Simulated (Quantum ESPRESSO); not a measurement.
# Bands by layer and vacuum level of monolayer T-CdBr2

Aim: the bands that angle-resolved photoemission would see on monolayer T-CdBr2, and the vacuum level. Spin–orbit coupling is left out of the bands unless a step names it.

Calculated with Quantum ESPRESSO 7.5; DFT, PBEsol, plane waves, ultrasoft GBRV pseudopotentials, scalar-relativistic.

The database entry behind the starting cell has ideal inner coordinates that were not refined, so it need not match the best structure at ambient conditions.

**1. Set-up**

The structure is trigonal, space group R-3m (No. 166). The conventional cell has a = 3.950 Å, b = 3.950 Å, c = 18.670 Å, α = 90.00°, β = 90.00°, γ = 120.00°. Cd has 6 Br at 2.76 Å nearest. Br has 3 Cd at 2.76 Å nearest. Farther neighbours and most contacts between anions are not listed.

As a file:

```cif
data_structure
_symmetry_space_group_name_H-M 'R-3m:H'
_symmetry_Int_Tables_number 166
_cell_length_a 3.9500
_cell_length_b 3.9500
_cell_length_c 18.6700
_cell_angle_alpha 90.000
_cell_angle_beta 90.000
_cell_angle_gamma 120.000
_cell_volume 252.27
loop_
_atom_site_label
_atom_site_type_symbol
_atom_site_symmetry_multiplicity
_atom_site_Wyckoff_symbol
_atom_site_fract_x
_atom_site_fract_y
_atom_site_fract_z
_atom_site_occupancy
Cd1 Cd 3 a 0.00000 0.00000 0.00000 1
Br1 Br 6 c 0.66667 0.33333 0.08333 1
```

**2. The crystal that the slab is cut from**

The crystal itself, as given and without relaxation, is the reference for what the surface changes.

Input file scf.in:

```
&control
  calculation = 'scf'
  prefix = 'pes'
  outdir = './tmp'
  pseudo_dir = './pp'
  tprnfor = .true.
  tstress = .true.
/
&system
  ibrav = 0
  nat = 3
  ntyp = 2
  ecutwfc = 40.0
  ecutrho = 200.0
  occupations = 'smearing'
  nbnd = 17
  smearing = 'fd'
  degauss = 0.00147
/
&electrons
  conv_thr = 1.8e-08
  mixing_beta = 0.5
  electron_maxstep = 120
/
ATOMIC_SPECIES
Cd 112.4140 cd_pbesol_v1.uspp.F.UPF
Br 79.9040 br_pbesol_v1.4.uspp.F.UPF
CELL_PARAMETERS angstrom
 1.975000000 1.140266782 6.223333333
 -1.975000000 1.140266782 6.223333333
 0.000000000 -2.280533563 6.223333333
ATOMIC_POSITIONS crystal
Cd 0.000000000 0.000000000 0.000000000
Br 0.750000000 0.750000000 0.750000000
Br 0.250000000 0.250000000 0.250000000
K_POINTS automatic
8 8 8 0 0 0
```

Run with:

```
$ OMP_NUM_THREADS=1 mpirun -n 4 pw.x -nk 4 -in scf.in > scf.out
```

The runs that follow: relaxing the atoms; self-consistent run; planar potential and vacuum level; bands by layer. Settings of the main run: cutoff 544.2 eV, 12×12×1 k-mesh, fd occupations, smearing width 0.02 eV, gbrv-pbesol-1.5, 21 bands, spectral half width 0.15 eV, supercell matrix ([1, 0, 0], [0, 1, 0], [0, 0, 1]), primitive lattice ([3.95, 0.0, 0.0], [-1.975, 3.420799, 0.0], [0.0, 0.0, 18.111666]) Å, weights of the smooth orbitals' plane-wave coefficients, renormalised.

**Question.** What will these runs give for the ionisation potential and electron affinity (Kohn–Sham)?

The valence top of monolayer T-CdBr2 lies 7.15 eV below the vacuum and the lowest empty level 3.83 eV. The gap on the path is direct at Γ. The scalar-relativistic gap is 0.60 eV wider than in the crystal as given, the usual direction, since the bands that disperse along the stacking narrow in few sheets; relaxation of the sheet may add to it.

- ionisation potential: 7.15 eV
- electron affinity (Kohn–Sham): 3.83 eV

The in-plane lattice is the parent's, not this functional's own, and band edges are sensitive to such strain. Spin–orbit coupling is left out, which matters for the heavy atoms here. The affinity uses the Kohn–Sham gap, which is too small, so the true affinity is lower and the true ionisation potential usually higher.

Measured cost of this study's runs, whether or not they are used above (CdBr2, 3 atoms, cutoff 544.2 eV), on shared hosts:

| program | run | level | k-mesh | hardware | wall time |
| --- | --- | --- | --- | --- | --- |
| Quantum ESPRESSO's pw.x | SCF | PBEsol | 8×8×8 | 4 MPI ranks of Intel Xeon at 2.50GHz (Skylake/Cascade Lake) | 1.8 min |
| Quantum ESPRESSO's pw.x | relaxation of atoms | PBEsol+D3(BJ) | 6×6×1 | 4 MPI ranks of Intel Xeon at 2.50GHz (Skylake/Cascade Lake) | 2.1 min |
| Quantum ESPRESSO's pw.x | SCF | PBEsol | 12×12×1 | 4 MPI ranks of Intel Xeon at 2.50GHz (Skylake/Cascade Lake) | 1.7 min |
| Quantum ESPRESSO's pp.x and average.x | post-processing | PBEsol | 12×12×1 | 1 thread of Intel Xeon at 2.50GHz (Skylake/Cascade Lake) | 5.9 s |
| Quantum ESPRESSO's pw.x | bands at fixed density | PBEsol | – | 4 MPI ranks of Intel Xeon at 2.50GHz (Skylake/Cascade Lake) | 2.5 min |

Each time is that of one step. Some steps read the files of earlier runs, which need not all be listed here.

[Logs are printed without paths, hosts, clocks, repeated set-up lines and the standing remarks that a program may print on its own settings, such as how far it seeks lower states.]

[Hosts, paths, dates, database ids (printed as entryN), source tags and the programs' standing remarks are cut or masked in the printed files.]

[Maps of the electrostatic potential energy from the unnamed code leave out the sawtooth potential of an applied field or a dipole correction, so their vacuum need not be flat; work functions include it.]
